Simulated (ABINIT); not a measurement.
# Quasiparticle gap of SnS2 (P-3m1) in ABINIT, part 2 of 3

Aim: the G0W0 gap of SnS2 (P-3m1) on PBE, step by step.

ABINIT 10.8.3; PBE and many-body steps on it, plane waves. Known limits of the many-body steps: not at the basis limit; no spin-orbit coupling; coarse k mesh.

So far. Step 2 (Ground state): The gap is indirect, with the least direct gap 0.44 eV higher.

## Step 3: Bands along the symmetry lines

Level of this step: DFT, PBE, plane waves, norm-conserving pseudopotentials (ABINIT).

Levels along a band path, at the cheap level, show where the edges lie and whether the meshes to come will hold them.

run.abi reads:

```
acell 3*1.0 Angstrom
rprim 
  3.645599877581 0.000000028408 0.000000000000
  -1.822799963392 3.157182091815 0.000000000000
  0.000000000000 0.000000000000 5.893400000000
ntypat 2
znucl 50 16
natom 3
typat 1 2 2
xred 
  0.000000000000 0.000000000000 0.000000000000
  0.333333333333 0.666666666667 0.252321583226
  0.666666666667 0.333333333333 0.747678416774
pp_dirpath "pseudos"
pseudos "Sn.upf, S.upf"
ecut 38
iscf -2
irdden 1
kptopt 0
nkpt 75
kpt 
  0.00000000 0.00000000 0.00000000
  0.06250000 -0.00000000 0.00000000
  0.12500000 -0.00000001 0.00000000
  0.18750000 -0.00000001 0.00000000
  0.25000001 -0.00000001 0.00000000
  0.31250001 -0.00000001 0.00000000
  0.37500001 -0.00000002 0.00000000
  0.43750001 -0.00000002 0.00000000
  0.50000001 -0.00000002 0.00000000
  0.47916668 0.04166665 0.00000000
  0.45833334 0.08333331 0.00000000
  0.43750001 0.12499998 0.00000000
  0.41666667 0.16666665 0.00000000
  0.39583334 0.20833331 0.00000000
  0.37500001 0.24999998 0.00000000
  0.35416667 0.29166664 0.00000000
  0.33333334 0.33333331 0.00000000
  0.29166667 0.29166665 0.00000000
  0.25000000 0.24999998 0.00000000
  0.20833334 0.20833332 0.00000000
  0.16666667 0.16666665 0.00000000
  0.12500000 0.12499999 0.00000000
  0.08333334 0.08333333 0.00000000
  0.04166667 0.04166666 0.00000000
  0.00000000 0.00000000 0.00000000
  0.00000000 0.00000000 0.06250000
  0.00000000 0.00000000 0.12500000
  0.00000000 0.00000000 0.18750000
  0.00000000 0.00000000 0.25000000
  0.00000000 0.00000000 0.31250000
  0.00000000 0.00000000 0.37500000
  0.00000000 0.00000000 0.43750000
  0.00000000 0.00000000 0.50000000
  0.06250000 -0.00000000 0.50000000
  0.12500000 -0.00000001 0.50000000
  0.18750000 -0.00000001 0.50000000
  0.25000001 -0.00000001 0.50000000
  0.31250001 -0.00000001 0.50000000
  0.37500001 -0.00000002 0.50000000
  0.43750001 -0.00000002 0.50000000
  0.50000001 -0.00000002 0.50000000
  0.47916668 0.04166665 0.50000000
  0.45833334 0.08333331 0.50000000
  0.43750001 0.12499998 0.50000000
  0.41666667 0.16666665 0.50000000
  0.39583334 0.20833331 0.50000000
  0.37500001 0.24999998 0.50000000
  0.35416667 0.29166664 0.50000000
  0.33333334 0.33333331 0.50000000
  0.29166667 0.29166665 0.50000000
  0.25000000 0.24999998 0.50000000
  0.20833334 0.20833332 0.50000000
  0.16666667 0.16666665 0.50000000
  0.12500000 0.12499999 0.50000000
  0.08333334 0.08333333 0.50000000
  0.04166667 0.04166666 0.50000000
  0.00000000 0.00000000 0.50000000
  0.50000001 -0.00000002 0.50000000
  0.50000001 -0.00000002 0.43750000
  0.50000001 -0.00000002 0.37500000
  0.50000001 -0.00000002 0.31250000
  0.50000001 -0.00000002 0.25000000
  0.50000001 -0.00000002 0.18750000
  0.50000001 -0.00000002 0.12500000
  0.50000001 -0.00000002 0.06250000
  0.50000001 -0.00000002 0.00000000
  0.33333334 0.33333331 0.50000000
  0.33333334 0.33333331 0.43750000
  0.33333334 0.33333331 0.37500000
  0.33333334 0.33333331 0.31250000
  0.33333334 0.33333331 0.25000000
  0.33333334 0.33333331 0.18750000
  0.33333334 0.33333331 0.12500000
  0.33333334 0.33333331 0.06250000
  0.33333334 0.33333331 0.00000000
istwfk *1
nband 24
nbdbuf 2
tolwfr 1e-08
nstep 40
prtwf 0
prtvol 0
indata_prefix "in"
outdata_prefix "out"
tmpdata_prefix "tmp"
```

On the command line:

```console
> OMP_NUM_THREADS=1 mpirun -n 4 abinit run.abi > log
```

Numbers of over 12 decimals in the logs are rounded to 6 here.

Log:

```text
.Version 10.8.3 of ABINIT. v10.8.2 released Aug 2026.

 Symmetries : space group P-3 m 1 (#164); Bravais hP (primitive hexag.)
[... echo of the input left out ...]
== DATASET  1 ==================================================================
-   mpi_nproc: 4, omp_nthreads: 1 (-1 if OMP is not activated)

--- !DatasetInfo
iteration_state: {dtset: 1, }
dimensions: {natom: 3, nkpt: 75, mband: 24, nsppol: 1, nspinor: 1, nspden: 1, mpw: 5185, }
cutoff_energies: {ecut:  38.0, pawecutdg:  -1.0, }
electrons: {nelect:   3.40000000E+01, charge:   0.00000000E+00, occopt:   1.00000000E+00, tsmear:   1.00000000E-02, }

 Real(R)+Recip(G) space primitive vectors, cartesian coordinates (Bohr,Bohr^-1):
 R(1)=  6.8891853  0.0000001  0.0000000  G(1)=  0.1451550  0.0838053  0.0000000
 R(2)= -3.4445927  5.9662095  0.0000000  G(2)= -0.0000000  0.1676106  0.0000000
 R(3)=  0.0000000  0.0000000 11.1369120  G(3)=  0.0000000  0.0000000  0.0897915
 Unit cell volume ucvol=  4.5775295E+02 bohr^3
 Angles (23,13,12)=  9.00000000E+01  9.00000000E+01  1.20000000E+02 degrees

 getcut: wavevector=  0.0000  0.0000  0.0000  ngfft=  40  40  64
         ecut(hartree)=     38.000   => boxcut(ratio)=   2.07090

--- Pseudopotential description ------------------------------------------------
- Sn Generated using ONCVPSP code by D. R. Hamann
- 50.00000  22.00000  171031                  znucl, zion, pspdat
12 -101130 2 -1 1628                          pspcod,pspxc,lmax,lloc,mmax
     nproj     2     2     2
  pspatm : epsatm=   27.31087254
         --- l  ekb(1:nproj) -->
             0    9.701792   -0.671203
             1    4.046855   -0.266328
             2   -2.346641   -0.600143
 pspatm: atomic psp has been read  and splines computed

- S Generated using ONCVPSP code by D. R. Hamann
- 16.00000   6.00000  220131                  znucl, zion, pspdat
12 -101130 2 -1 1148                          pspcod,pspxc,lmax,lloc,mmax
     nproj     2     2     2
  pspatm : epsatm=    9.04179067
         --- l  ekb(1:nproj) -->
[...]
pspatm: atomic psp has been read  and splines computed

--------------------------------------------------------------------------------

================================================================================
 prteigrs : about to open file out_EIG
 Non-SCF case, kpt    1 (  0.00000  0.00000  0.00000), residuals and eigenvalues=
  4.79E-09  2.69E-09  4.62E-09  2.79E-09  2.86E-09  3.49E-09  5.73E-09  3.56E-09
  4.24E-09  4.13E-09  3.77E-09  5.55E-09  2.27E-09  3.27E-09  2.51E-09  8.25E-09
  8.81E-09  5.63E-09  2.84E-09  1.90E-09  5.18E-09  9.88E-09  3.37E-08  3.35E-07
 -4.5655E+00 -2.9401E+00 -2.9401E+00 -2.9398E+00 -5.9582E-01 -5.9582E-01
 -5.9422E-01 -5.9324E-01 -5.9324E-01 -3.3102E-01 -2.5662E-01 -3.4596E-02
  1.5326E-01  1.5326E-01  1.6255E-01  1.6255E-01  1.7442E-01  2.4514E-01
[...]
Non-SCF case, kpt    2 (  0.06250 -0.00000  0.00000), residuals and eigenvalues=
[...]
Non-SCF case, kpt    3 (  0.12500 -0.00000  0.00000), residuals and eigenvalues=
[...]
Non-SCF case, kpt   74 (  0.33333  0.33333  0.06250), residuals and eigenvalues=
[...]
Non-SCF case, kpt   75 (  0.33333  0.33333  0.00000), residuals and eigenvalues=
[...]
4.5729E-02  4.5729E-02  5.7998E-02  1.2213E-01  1.2213E-01  2.4638E-01
  4.2699E-01  4.2699E-01  4.5781E-01  4.6674E-01  5.0578E-01  5.0578E-01

--- !ResultsGS
iteration_state: {dtset: 1, }
comment   : Summary of ground state results
lattice_vectors:
- [  6.8891853,   0.0000001,   0.0000000, ]
- [ -3.4445927,   5.9662095,   0.0000000, ]
- [  0.0000000,   0.0000000,  11.1369120, ]
lattice_lengths: [   6.88919,    6.88919,   11.13691, ]
lattice_angles: [ 90.000,  90.000, 120.000, ] # degrees, (23, 13, 12)
lattice_volume:   4.5775295E+02
convergence: {deltae:  0.000E+00, res2:  0.000E+00, residm:  9.981E-09, diffor:  0.000E+00, }
etotal    :  -2.43609114E+02
entropy   :   0.00000000E+00
fermie    :   1.74415791E-01
cartesian_stress_tensor: null
pressure_GPa: null
xred      :
- [  0.0000E+00,   0.0000E+00,   0.0000E+00, Sn]
- [  3.3333E-01,   6.6667E-01,   2.5232E-01,  S]
- [  6.6667E-01,   3.3333E-01,   7.4768E-01,  S]
cartesian_forces: null
force_length_stats: {min: null, max: null, mean: null, }

 Integrated electronic density in atomic spheres:
 ------------------------------------------------
 Atom  Sphere_radius  Integrated_density
[...]
================================================================================

 ----iterations are completed or convergence reached----

 Mean square residual over all n,k,spin=   50.353E-10; max=  99.806E-10
 reduced coordinates (array xred) for    3 atoms
[...]
0.333333333333      0.666666666667      0.252321583226
       0.666666666667      0.333333333333      0.747678416774

 cartesian coordinates (angstrom) at end:
    1      0.000000     0.000000     0.000000
    2     -1.6401e-08     2.104788     1.487032
    3      1.822800     1.052394     4.406368
 length scales=  1.889726125908  1.889726125908  1.889726125908 bohr
              =  1.000000000000  1.000000000000  1.000000000000 angstroms
 prteigrs : about to open file out_EIG
 Eigenvalues (hartree) for nkpt=  75  k points:
 kpt#   1, nband= 24, wtk=  1.00000, kpt=  0.0000  0.0000  0.0000 (reduced coord)
[...]
kpt#   2, nband= 24, wtk=  1.00000, kpt=  0.0625  0.0000  0.0000 (reduced coord)
[...]
kpt#   3, nband= 24, wtk=  1.00000, kpt=  0.1250 -0.0000  0.0000 (reduced coord)
[...]
kpt#  74, nband= 24, wtk=  1.00000, kpt=  0.3333  0.3333  0.0625 (reduced coord)
[...]
kpt#  75, nband= 24, wtk=  1.00000, kpt=  0.3333  0.3333  0.0000 (reduced coord)
[...]
-0.59225   -0.24071   -0.24071   -0.08680    0.04573    0.04573    0.05800    0.12213
   0.12213    0.24638    0.42699    0.42699    0.45781    0.46674    0.50578    0.50578

== END DATASET(S) ==============================================================
================================================================================

 -outvars: echo values of variables after computation  --------
            nband          24
             nkpt          75
          spgroup         164
 [... the other variables as echoed above ...]

 Calculation completed.
```

Wall time 37 s (4 MPI ranks of Intel Xeon Platinum 8488C (Sapphire Rapids), shared host); peak memory 0.44 GiB; 2.5 min of CPU time.

Numbers from this step:

| Quantity | Value |
| --- | --- |
| gap | 1.375 eV |
| k of the valence top | 0.0833, 0.0833, 0 |
| k of the conduction bottom | 0.5, 0, 0.3125 |
| least direct gap | 1.891 eV |

The gap is 1.375 eV, −0.072 eV from the run before at this level.

Electronic bands along the path, in eV, zero at the top of the highest filled band:

```
    point  band 14  band 15  band 16  band 17  band 18  band 19  band 20  band 21
        Γ    -0.60    -0.35    -0.35    -0.03     1.90     3.69     5.44     5.44
  halfway    -2.17    -1.81    -0.21    -0.14     2.58     4.66     6.12     6.24
        M    -2.77    -2.50    -1.08    -0.29     1.70     4.45     5.88     6.04
  halfway    -3.13    -2.72    -1.19    -1.13     2.03     5.75     6.09     6.69
        K    -3.53    -3.20    -1.45    -1.45     1.93     6.85     6.85     7.68
  halfway    -3.25    -1.27    -1.16    -0.17     2.72     5.68     5.73     6.39
        Γ    -0.60    -0.35    -0.35    -0.03     1.90     3.69     5.44     5.44
  halfway    -0.66    -0.66    -0.27    -0.27     2.61     3.73     5.31     5.31
        A    -0.70    -0.70    -0.21    -0.21     3.10     3.76     5.18     5.18
  halfway    -1.66    -1.63    -1.33    -0.40     2.31     5.14     6.25     6.37
        L    -2.32    -1.83    -0.76    -0.66     1.43     4.65     5.47     6.34
  halfway    -3.39    -2.59    -0.58    -0.41     2.30     5.10     5.83     6.25
        H    -4.06    -3.58    -0.37    -0.37     2.97     5.25     5.25     6.99
  halfway    -2.58    -1.76    -0.87    -0.76     2.71     5.34     6.32     6.32
        A    -0.70    -0.70    -0.21    -0.21     3.10     3.76     5.18     5.18
jump to L    -2.32    -1.83    -0.76    -0.66     1.43     4.65     5.47     6.34
  halfway    -2.42    -2.38    -0.75    -0.47     1.42     4.56     6.19     6.42
        M    -2.77    -2.50    -1.08    -0.29     1.70     4.45     5.88     6.04
jump to H    -4.06    -3.58    -0.37    -0.37     2.97     5.25     5.25     6.99
  halfway    -3.83    -3.39    -0.90    -0.90     2.42     5.99     5.99     7.36
        K    -3.53    -3.20    -1.45    -1.45     1.93     6.85     6.85     7.68
```

## Step 4: Empty states on the mesh, 3×3×2 mesh, 139 bands

The sums over transitions need many empty states on a uniform mesh; this step solves for them.

run.abi reads:

```
acell 3*1.0 Angstrom
rprim 
  3.645599877581 0.000000028408 0.000000000000
  -1.822799963392 3.157182091815 0.000000000000
  0.000000000000 0.000000000000 5.893400000000
ntypat 2
znucl 50 16
natom 3
typat 1 2 2
xred 
  0.000000000000 0.000000000000 0.000000000000
  0.333333333333 0.666666666667 0.252321583226
  0.666666666667 0.333333333333 0.747678416774
pp_dirpath "pseudos"
pseudos "Sn.upf, S.upf"
ecut 38
ngkpt 3 3 2
nshiftk 1
shiftk 0 0 0
kptopt 1
chksymbreak 0
iscf -2
irdden 1
istwfk *1
nband 139
nbdbuf 12
tolwfr 1e-09
nstep 60
prtvol 0
indata_prefix "in"
outdata_prefix "out"
tmpdata_prefix "tmp"
```

Log:

```text
.Version 10.8.3 of ABINIT. v10.8.2 released Aug 2026.

 Symmetries : space group P-3 m 1 (#164); Bravais hP (primitive hexag.)
[... echo of the input left out ...]
== DATASET  1 ==================================================================
-   mpi_nproc: 4, omp_nthreads: 1 (-1 if OMP is not activated)

--- !DatasetInfo
iteration_state: {dtset: 1, }
dimensions: {natom: 3, nkpt: 6, mband: 139, nsppol: 1, nspinor: 1, nspden: 1, mpw: 5179, }
cutoff_energies: {ecut:  38.0, pawecutdg:  -1.0, }
electrons: {nelect:   3.40000000E+01, charge:   0.00000000E+00, occopt:   1.00000000E+00, tsmear:   1.00000000E-02, }

 Real(R)+Recip(G) space primitive vectors, cartesian coordinates (Bohr,Bohr^-1):
 R(1)=  6.8891853  0.0000001  0.0000000  G(1)=  0.1451550  0.0838053  0.0000000
 R(2)= -3.4445927  5.9662095  0.0000000  G(2)= -0.0000000  0.1676106  0.0000000
 R(3)=  0.0000000  0.0000000 11.1369120  G(3)=  0.0000000  0.0000000  0.0897915
 Unit cell volume ucvol=  4.5775295E+02 bohr^3
 Angles (23,13,12)=  9.00000000E+01  9.00000000E+01  1.20000000E+02 degrees

 getcut: wavevector=  0.0000  0.0000  0.0000  ngfft=  40  40  64
         ecut(hartree)=     38.000   => boxcut(ratio)=   2.07090

--- Pseudopotential description ------------------------------------------------
- Sn Generated using ONCVPSP code by D. R. Hamann
- 50.00000  22.00000  171031                  znucl, zion, pspdat
12 -101130 2 -1 1628                          pspcod,pspxc,lmax,lloc,mmax
     nproj     2     2     2
  pspatm : epsatm=   27.31087254
         --- l  ekb(1:nproj) -->
             0    9.701792   -0.671203
             1    4.046855   -0.266328
             2   -2.346641   -0.600143
 pspatm: atomic psp has been read  and splines computed

- S Generated using ONCVPSP code by D. R. Hamann
- 16.00000   6.00000  220131                  znucl, zion, pspdat
12 -101130 2 -1 1148                          pspcod,pspxc,lmax,lloc,mmax
     nproj     2     2     2
  pspatm : epsatm=    9.04179067
         --- l  ekb(1:nproj) -->
[...]
pspatm: atomic psp has been read  and splines computed

--------------------------------------------------------------------------------

================================================================================
 prteigrs : about to open file out_EIG
 Non-SCF case, kpt    1 (  0.00000  0.00000  0.00000), residuals and eigenvalues=
  2.78E-10  1.99E-10  9.08E-10  9.53E-10  5.72E-11  8.74E-11  5.05E-11  9.03E-11
  9.65E-11  7.50E-11  7.37E-11  7.04E-11  5.66E-11  2.97E-10  6.61E-11  1.17E-10
  1.04E-10  1.19E-10  5.97E-11  8.71E-11  1.68E-10  3.27E-10  8.72E-11  1.33E-10
[...]
-4.5655E+00 -2.9401E+00 -2.9401E+00 -2.9398E+00 -5.9582E-01 -5.9582E-01
 -5.9422E-01 -5.9324E-01 -5.9324E-01 -3.3102E-01 -2.5662E-01 -3.4596E-02
  1.5326E-01  1.5326E-01  1.6255E-01  1.6255E-01  1.7442E-01  2.4514E-01
[...]
2.7668E+00  2.7947E+00  2.7958E+00  2.7958E+00  2.8788E+00  2.8788E+00
  2.8956E+00  2.8991E+00  2.9272E+00  2.9473E+00  2.9537E+00  2.9559E+00
  2.9673E+00
 prteigrs : prtvol=0 or 1, do not print more k-points.

--- !ResultsGS
iteration_state: {dtset: 1, }
comment   : Summary of ground state results
lattice_vectors:
- [  6.8891853,   0.0000001,   0.0000000, ]
- [ -3.4445927,   5.9662095,   0.0000000, ]
- [  0.0000000,   0.0000000,  11.1369120, ]
lattice_lengths: [   6.88919,    6.88919,   11.13691, ]
lattice_angles: [ 90.000,  90.000, 120.000, ] # degrees, (23, 13, 12)
lattice_volume:   4.5775295E+02
convergence: {deltae:  0.000E+00, res2:  0.000E+00, residm:  9.907E-10, diffor:  0.000E+00, }
etotal    :  -2.43609114E+02
entropy   :   0.00000000E+00
fermie    :   1.74415791E-01
cartesian_stress_tensor: null
pressure_GPa: null
xred      :
- [  0.0000E+00,   0.0000E+00,   0.0000E+00, Sn]
- [  3.3333E-01,   6.6667E-01,   2.5232E-01,  S]
- [  6.6667E-01,   3.3333E-01,   7.4768E-01,  S]
cartesian_forces: null
force_length_stats: {min: null, max: null, mean: null, }

 Integrated electronic density in atomic spheres:
 ------------------------------------------------
 Atom  Sphere_radius  Integrated_density
[...]
================================================================================

 ----iterations are completed or convergence reached----

 Mean square residual over all n,k,spin=   32.853E-11; max=  99.074E-11
 reduced coordinates (array xred) for    3 atoms
[...]
0.666666666667      0.333333333333      0.747678416774

 cartesian coordinates (angstrom) at end:
    1      0.000000     0.000000     0.000000
    2     -1.6401e-08     2.104788     1.487032
    3      1.822800     1.052394     4.406368
 length scales=  1.889726125908  1.889726125908  1.889726125908 bohr
              =  1.000000000000  1.000000000000  1.000000000000 angstroms
 prteigrs : about to open file out_EIG
 Eigenvalues (hartree) for nkpt=   6  k points:
 kpt#   1, nband=139, wtk=  0.05556, kpt=  0.0000  0.0000  0.0000 (reduced coord)
[...]
2.64797    2.72567    2.75352    2.75352    2.76027    2.76027    2.76681    2.79475
   2.79582    2.79582    2.87880    2.87880    2.89562    2.89911    2.92719    2.94727
   2.95367    2.95588    2.96730
 prteigrs : prtvol=0 or 1, do not print more k-points.

== END DATASET(S) ==============================================================
================================================================================

 -outvars: echo values of variables after computation  --------
            nband         139
             nkpt           6
          spgroup         164
 [... the other variables as echoed above ...]

 Calculation completed.
```

It took 54 s on 4 MPI ranks; peak memory 0.39 GiB.

This step gave:

```yaml
gap: 1.875 eV
k_of_the_valence_top: 0, 0, 0
k_of_the_conduction_bottom: 0.3333, 0, 0.5
least_direct_gap: 1.924 eV
k_points_computed: 6
lowest_point_of_the_top_converged_band_above_the_valence_top: 70.5425 eV
```

On this mesh the gap is 1.875 eV. The earlier step found 1.447 eV, so this mesh misses an edge.

(Continued in part 3 of 3.)

[Paths, hosts, dates, memory and timing lines, banners, echoed tables and standing remarks are left out of the program output.]

[Logs are printed without paths, hosts, clocks, repeated set-up lines and the standing remarks that a program may print on its own settings, such as how far it seeks lower states.]

[Runs of the session that timed out or met a known fault of the program may be left out.]

[Hosts, paths, dates, database ids (printed as entryN), source tags and the programs' standing remarks are cut or masked in the printed files.]

[G0W0 gaps are taken among the corrected bands and points alone; a level outside them can change the order at an edge.]

[Where the unnamed code stands beside ABINIT at settings called matched, ABINIT's density can come from a denser mesh and the files from another edition; pairs whose starting gaps differed by over 0.03 eV were left out, so agreement reads better than it is.]
